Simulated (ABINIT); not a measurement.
## Quasiparticle gap of HgS (Cinnabar) in ABINIT

Aim: the G0W0 gap of HgS (Cinnabar) on PBE, step by step.

Program: ABINIT 10.8.3. Level of theory: PBE and many-body steps on it, plane waves. Results are calculated unless marked as measured.

Report form: the programs' logs are mostly left out.

### 1. The starting structure

The structure is trigonal, space group P3_221 (No. 154). Conventional cell: a = 4.145 Å, b = 4.145 Å, c = 9.496 Å, α = 90.00°, β = 90.00°, γ = 120.00°. Nearest to Hg lie 2 S at 2.37 Å. Nearest to S lie 2 Hg at 2.37 Å. Farther neighbours and most contacts between anions are not listed.

The cell and positions come from the Crystallography Open Database and are kept as given unless a step says otherwise. Spin-orbit coupling is left out unless a step names it.

### 2. Ground state

This step: ABINIT 10.8.3; DFT, PBE, plane waves, norm-conserving pseudopotentials.

The ground-state density comes first.

run.abi reads:

```
acell 3*1.0 Angstrom
rprim 
  4.145000000008 -0.000000000002 0.000000000000
  -2.072500000002 3.589675298694 0.000000000000
  0.000000000000 0.000000000000 9.496000000000
ntypat 2
znucl 80 16
natom 6
typat 1 1 1 2 2 2
xred 
  0.719800000000 0.000000000000 0.666666666667
  0.000000000000 0.719800000000 0.333333333333
  0.280200000000 0.280200000000 0.000000000000
  0.488900000000 0.000000000000 0.166666666667
  0.000000000000 0.488900000000 0.833333333333
  0.511100000000 0.511100000000 0.500000000000
pp_dirpath "pseudos"
pseudos "Hg.upf, S.upf"
ecut 29
ngkpt 6 6 2
nshiftk 1
shiftk 0 0 0
kptopt 1
chksymbreak 0
nband 46
occopt 1
tolvrs 1e-10
nstep 60
prtwf 0
optforces 0
optstress 0
indata_prefix "in"
outdata_prefix "out"
tmpdata_prefix "tmp"
```

Started as:

```sh
$ OMP_NUM_THREADS=1 mpirun -n 16 abinit run.abi > log
```

The job ended after 39 s (16 MPI ranks of Arm Neoverse N1, shared host; peak memory 1.5 GiB).

Numbers from this step:

```
total energy               : -14503.5541 eV
gap                        : 1.441 eV
k of the valence top       : 0, 0, 0
k of the conduction bottom : 0, 0, 0
least direct gap           : 1.441 eV
```

The gap is direct, at Γ.

### 3. Bands along the symmetry lines

Levels along a band path, at the cheap level, show where the edges lie and whether the meshes to come will hold them.

run.abi reads:

```
acell 3*1.0 Angstrom
rprim 
  4.145000000008 -0.000000000002 0.000000000000
  -2.072500000002 3.589675298694 0.000000000000
  0.000000000000 0.000000000000 9.496000000000
ntypat 2
znucl 80 16
natom 6
typat 1 1 1 2 2 2
xred 
  0.719800000000 0.000000000000 0.666666666667
  0.000000000000 0.719800000000 0.333333333333
  0.280200000000 0.280200000000 0.000000000000
  0.488900000000 0.000000000000 0.166666666667
  0.000000000000 0.488900000000 0.833333333333
  0.511100000000 0.511100000000 0.500000000000
pp_dirpath "pseudos"
pseudos "Hg.upf, S.upf"
ecut 29
iscf -2
irdden 1
kptopt 0
nkpt 75
kpt 
  0.00000000 0.00000000 0.00000000
  0.06250000 0.00000000 0.00000000
  0.12500000 0.00000000 0.00000000
  0.18750000 0.00000000 0.00000000
  0.25000000 0.00000000 0.00000000
  0.31250000 0.00000000 0.00000000
  0.37500000 0.00000000 0.00000000
  0.43750000 0.00000000 0.00000000
  0.50000000 0.00000000 0.00000000
  0.47916667 0.04166667 0.00000000
  0.45833333 0.08333333 0.00000000
  0.43750000 0.12500000 0.00000000
  0.41666666 0.16666666 0.00000000
  0.39583333 0.20833333 0.00000000
  0.37500000 0.25000000 0.00000000
  0.35416666 0.29166666 0.00000000
  0.33333333 0.33333333 0.00000000
  0.29166666 0.29166666 0.00000000
  0.25000000 0.25000000 0.00000000
  0.20833333 0.20833333 0.00000000
  0.16666666 0.16666666 0.00000000
  0.12500000 0.12500000 0.00000000
  0.08333333 0.08333333 0.00000000
  0.04166667 0.04166667 0.00000000
  0.00000000 0.00000000 0.00000000
  0.00000000 0.00000000 0.06250000
  0.00000000 0.00000000 0.12500000
  0.00000000 0.00000000 0.18750000
  0.00000000 0.00000000 0.25000000
  0.00000000 0.00000000 0.31250000
  0.00000000 0.00000000 0.37500000
  0.00000000 0.00000000 0.43750000
  0.00000000 0.00000000 0.50000000
  0.06250000 0.00000000 0.50000000
  0.12500000 0.00000000 0.50000000
  0.18750000 0.00000000 0.50000000
  0.25000000 0.00000000 0.50000000
  0.31250000 0.00000000 0.50000000
  0.37500000 0.00000000 0.50000000
  0.43750000 0.00000000 0.50000000
  0.50000000 0.00000000 0.50000000
  0.47916667 0.04166667 0.50000000
  0.45833333 0.08333333 0.50000000
  0.43750000 0.12500000 0.50000000
  0.41666666 0.16666666 0.50000000
  0.39583333 0.20833333 0.50000000
  0.37500000 0.25000000 0.50000000
  0.35416666 0.29166666 0.50000000
  0.33333333 0.33333333 0.50000000
  0.29166666 0.29166666 0.50000000
  0.25000000 0.25000000 0.50000000
  0.20833333 0.20833333 0.50000000
  0.16666666 0.16666666 0.50000000
  0.12500000 0.12500000 0.50000000
  0.08333333 0.08333333 0.50000000
  0.04166667 0.04166667 0.50000000
  0.00000000 0.00000000 0.50000000
  0.50000000 0.00000000 0.50000000
  0.50000000 0.00000000 0.43750000
  0.50000000 0.00000000 0.37500000
  0.50000000 0.00000000 0.31250000
  0.50000000 0.00000000 0.25000000
  0.50000000 0.00000000 0.18750000
  0.50000000 0.00000000 0.12500000
  0.50000000 0.00000000 0.06250000
  0.50000000 0.00000000 0.00000000
  0.33333333 0.33333333 0.50000000
  0.33333333 0.33333333 0.43750000
  0.33333333 0.33333333 0.37500000
  0.33333333 0.33333333 0.31250000
  0.33333333 0.33333333 0.25000000
  0.33333333 0.33333333 0.18750000
  0.33333333 0.33333333 0.12500000
  0.33333333 0.33333333 0.06250000
  0.33333333 0.33333333 0.00000000
istwfk *1
nband 46
nbdbuf 2
tolwfr 1e-08
nstep 40
prtwf 0
prtvol 0
indata_prefix "in"
outdata_prefix "out"
tmpdata_prefix "tmp"
```

The job ended after 76 s (16 MPI ranks; peak memory 1.5 GiB).

Numbers from this step:

```yaml
gap: 1.407 eV
k_of_the_valence_top: 0, 0, 0.25
k_of_the_conduction_bottom: 0, 0, 0
least_direct_gap: 1.441 eV
```

The gap is 1.407 eV, −0.034 eV from the run before at this level.

The electronic bands at the labelled points (eV, zero at the top of the highest filled band):

| point | band 36 | band 37 | band 38 | band 39 | band 40 | band 41 | band 42 | band 43 |
| --- | --- | --- | --- | --- | --- | --- | --- | --- |
| Γ | -1.42 | -0.35 | -0.03 | -0.03 | 1.41 | 3.35 | 3.35 | 4.89 |
| halfway | -1.55 | -1.12 | -0.54 | -0.26 | 2.38 | 3.12 | 3.78 | 3.95 |
| M | -2.04 | -1.11 | -0.75 | -0.67 | 1.77 | 3.01 | 3.01 | 3.41 |
| halfway | -1.81 | -1.23 | -0.95 | -0.94 | 2.04 | 2.84 | 3.50 | 4.29 |
| K | -2.63 | -1.34 | -0.82 | -0.82 | 2.45 | 2.77 | 2.77 | 5.57 |
| halfway | -1.54 | -1.19 | -1.07 | -0.26 | 2.80 | 2.96 | 3.60 | 4.51 |
| Γ | -1.42 | -0.35 | -0.03 | -0.03 | 1.41 | 3.35 | 3.35 | 4.89 |
| halfway | -1.28 | -0.20 | -0.08 | 0.00 | 1.67 | 3.03 | 3.16 | 4.78 |
| A | -1.32 | -0.11 | -0.04 | -0.04 | 2.33 | 2.33 | 3.01 | 4.80 |
| halfway | -1.52 | -0.91 | -0.69 | -0.29 | 2.50 | 2.93 | 3.55 | 4.15 |
| L | -1.81 | -1.76 | -0.74 | -0.69 | 2.03 | 2.69 | 3.16 | 4.06 |
| halfway | -2.17 | -1.92 | -1.11 | -0.52 | 2.46 | 2.73 | 3.68 | 4.02 |
| H | -2.04 | -1.96 | -1.96 | -0.59 | 2.73 | 3.39 | 3.39 | 4.93 |
| halfway | -1.51 | -1.00 | -0.81 | -0.50 | 2.64 | 2.85 | 3.64 | 4.65 |
| A | -1.32 | -0.11 | -0.04 | -0.04 | 2.33 | 2.33 | 3.01 | 4.80 |
| jump to L | -1.81 | -1.76 | -0.74 | -0.69 | 2.03 | 2.69 | 3.16 | 4.06 |
| halfway | -1.91 | -1.48 | -0.84 | -0.60 | 2.13 | 2.40 | 3.35 | 3.69 |
| M | -2.04 | -1.11 | -0.75 | -0.67 | 1.77 | 3.01 | 3.01 | 3.41 |
| jump to H | -2.04 | -1.96 | -1.96 | -0.59 | 2.73 | 3.39 | 3.39 | 4.93 |
| halfway | -2.26 | -1.60 | -1.46 | -0.56 | 2.63 | 2.80 | 3.26 | 5.20 |
| K | -2.63 | -1.34 | -0.82 | -0.82 | 2.45 | 2.77 | 2.77 | 5.57 |

### 4. Empty states on the mesh, 3×3×2 mesh, 159 bands

The sums over transitions need many empty states on a uniform mesh; this step solves for them.

run.abi reads:

```
acell 3*1.0 Angstrom
rprim 
  4.145000000008 -0.000000000002 0.000000000000
  -2.072500000002 3.589675298694 0.000000000000
  0.000000000000 0.000000000000 9.496000000000
ntypat 2
znucl 80 16
natom 6
typat 1 1 1 2 2 2
xred 
  0.719800000000 0.000000000000 0.666666666667
  0.000000000000 0.719800000000 0.333333333333
  0.280200000000 0.280200000000 0.000000000000
  0.488900000000 0.000000000000 0.166666666667
  0.000000000000 0.488900000000 0.833333333333
  0.511100000000 0.511100000000 0.500000000000
pp_dirpath "pseudos"
pseudos "Hg.upf, S.upf"
ecut 29
ngkpt 3 3 2
nshiftk 1
shiftk 0 0 0
kptopt 1
chksymbreak 0
iscf -2
irdden 1
istwfk *1
nband 159
nbdbuf 14
tolwfr 1e-09
nstep 60
prtvol 0
indata_prefix "in"
outdata_prefix "out"
tmpdata_prefix "tmp"
```

Wall time 88 s (16 MPI ranks); peak memory 1.2 GiB; 23 min of CPU time.

This step gave:

| Property | Result |
| --- | --- |
| gap | 1.441 eV |
| k of the valence top | 0, 0, 0 |
| k of the conduction bottom | 0, 0, 0 |
| least direct gap | 1.441 eV |
| k points computed | 6 |
| lowest point of the top converged band, above the valence top | 41.14 eV |

On this mesh the gap is 1.441 eV.

### 5. Screening, 3×3×2 mesh, 145 bands, screening to 108.8 eV

The RPA dielectric matrix is built and inverted for each q.

This step: RPA screening on PBE, plane waves, norm-conserving pseudopotentials.

Edit run.abi of step 4 so:

```diff
@@ -24,10 +24,11 @@
 chksymbreak 0
-iscf -2
-irdden 1
 istwfk *1
-nband 159
-nbdbuf 14
-tolwfr 1e-09
-nstep 60
-prtvol 0
+occopt 1
+irdwfk 1
+optdriver 3
+nband 145
+ecuteps 4
+inclvkb 2
+awtr 1
+symchi 1
 indata_prefix "in"
```

Elapsed: 67 s, on 16 MPI ranks; peak memory 4.9 GiB.

Numbers from this step:

| Item | Value |
| --- | --- |
| ε∞ with local fields, on this mesh, along the program's q direction | 8.515 |
| the same without local fields | 9.870 |
| plasma frequency | 27.59 eV |
| plane waves in the screening matrix | 389 |

Local fields lower ε∞ by 14 %. On a Γ-centred mesh this coarse the value itself is usually too large, while a short band sum pulls it down.

### 6. Self-energy, 3×3×2 mesh, 145 bands, screening to 108.8 eV

The self-energy is evaluated for the states that the input lists, and the levels follow from it, in one-shot runs by the linearised quasiparticle equation.

This step: G0W0 on PBE, plane waves, norm-conserving pseudopotentials.

Edit run.abi of step 5 so:

```diff
@@ -27,8 +27,15 @@
 irdwfk 1
-optdriver 3
+optdriver 4
 nband 145
+gwcalctyp 0
+ecutsigx 29
+symsigma 1
+nkptgw 1
+kptgw 
+  0.0000000000 0.0000000000 0.0000000000
+bdgw 
+  38 42
 ecuteps 4
-inclvkb 2
-awtr 1
-symchi 1
+irdscr 1
+ppmodel 1
 indata_prefix "in"
```

The job ended after 9.1 s (16 MPI ranks; peak memory 3 GiB; 2.4 min of CPU time).

Numbers from this step:

```yaml
g0w0_gap_on_the_points_computed: 2.289 eV
starting_gap_on_the_mesh: 1.441 eV
k_of_the_valence_top: 0, 0, 0
k_of_the_conduction_bottom: 0, 0, 0
z_at_the_valence_top: 0.789
z_at_the_conduction_bottom: 0.807
least_direct_g0w0_gap_on_the_computed_points: 2.289 eV
```

The gap on the mesh goes from 1.44 eV to 2.29 eV, a correction of +0.85 eV.

Limits: finite bands, cutoff and mesh; no spin-orbit coupling; coarse k mesh. v1 is the top filled band, c1 the lowest empty one. The levels before and after the correction (eV, zero at the valence-band top of each column):

|  | conduction bottom | valence top |
| --- | --- | --- |
| Kohn-Sham | 1.44 | 0.00 |
| G0W0 | 2.29 | 0.00 |

|  | level | energy (eV) |
| --- | --- | --- |
| Kohn-Sham | Γ v2-v1 | 0.000 |
| Kohn-Sham | Γ c1 | 1.441 |
| Kohn-Sham | Γ c2-c3 | 3.386 |
| G0W0 | Γ v2-v1 | 0.000 |
| G0W0 | Γ c1 | 2.289 |
| G0W0 | Γ c2-c3 | 4.122 |

### 7. Where the time went

Times are wall times on 16 MPI ranks of Arm Neoverse N1, shared host, good to a factor of about two.

| step | time | share | memory (GiB) |
| --- | --- | --- | --- |
| ground state | 39 s | 14 % | 1.5 |
| bands along the symmetry lines | 76 s | 27 % | 1.5 |
| empty states on the mesh | 88 s | 32 % | 1.2 |
| screening | 67 s | 24 % | 4.9 |
| self-energy | 9.1 s | 3 % | 3.0 |

### 8. Outcome

* PBE gap: 1.41 eV, indirect (only 34 meV under the direct gap)
* G0W0 gap on the mesh: 2.29 eV
* G0W0 gap over the zone (rigid shift): 2.26 eV
* GW settings: 3×3×2 mesh, 145 bands, screening to 108.8 eV, Godby-Needs plasmon pole
* known limits: not at the basis limit; no spin-orbit coupling; coarse k mesh

In words: G0W0 moves the gap on the mesh from 1.44 eV to 2.29 eV (+0.85 eV), with Z of 0.79 and 0.81 at the edges. The mesh misses the band edges by 0.03 eV in all; a rigid shift gives 2.26 eV for the zone. Local fields lower the RPA ε∞ on this mesh from 9.87 to 8.52; a Γ-centred mesh this coarse tends to raise both, most where the direct gap is narrow, while a short band sum lowers them. Only 1 of the mesh's irreducible points was corrected, so a valley elsewhere could overtake. Bands and cutoff are finite, so the gap is not at the basis limit. The miss can reach some tenths of an eV and take either sign; the mesh is an error of its own. In the G0W0 run levels were corrected at 1 k point alone, so a gap called «on the mesh» is the least over those, and an edge elsewhere would be missed. The 3×3×2 mesh is coarse for this cell, which bears on the long-range parts of exchange and screening. The many-body steps are scalar-relativistic: spin-orbit coupling is not in them.

[Paths, hosts, dates, memory and timing lines, banners, echoed tables and standing remarks are left out of the program output.]

[Logs are printed without paths, hosts, clocks, repeated set-up lines and the standing remarks that a program may print on its own settings, such as how far it seeks lower states.]

[Runs of the session that timed out or met a known fault of the program may be left out.]

[Hosts, paths, dates, database ids (printed as entryN), source tags and the programs' standing remarks are cut or masked in the printed files.]

[G0W0 gaps are taken among the corrected bands and points alone; a level outside them can change the order at an edge.]

[Where the unnamed code stands beside ABINIT at settings called matched, ABINIT's density can come from a denser mesh and the files from another edition; pairs whose starting gaps differed by over 0.03 eV were left out, so agreement reads better than it is.]
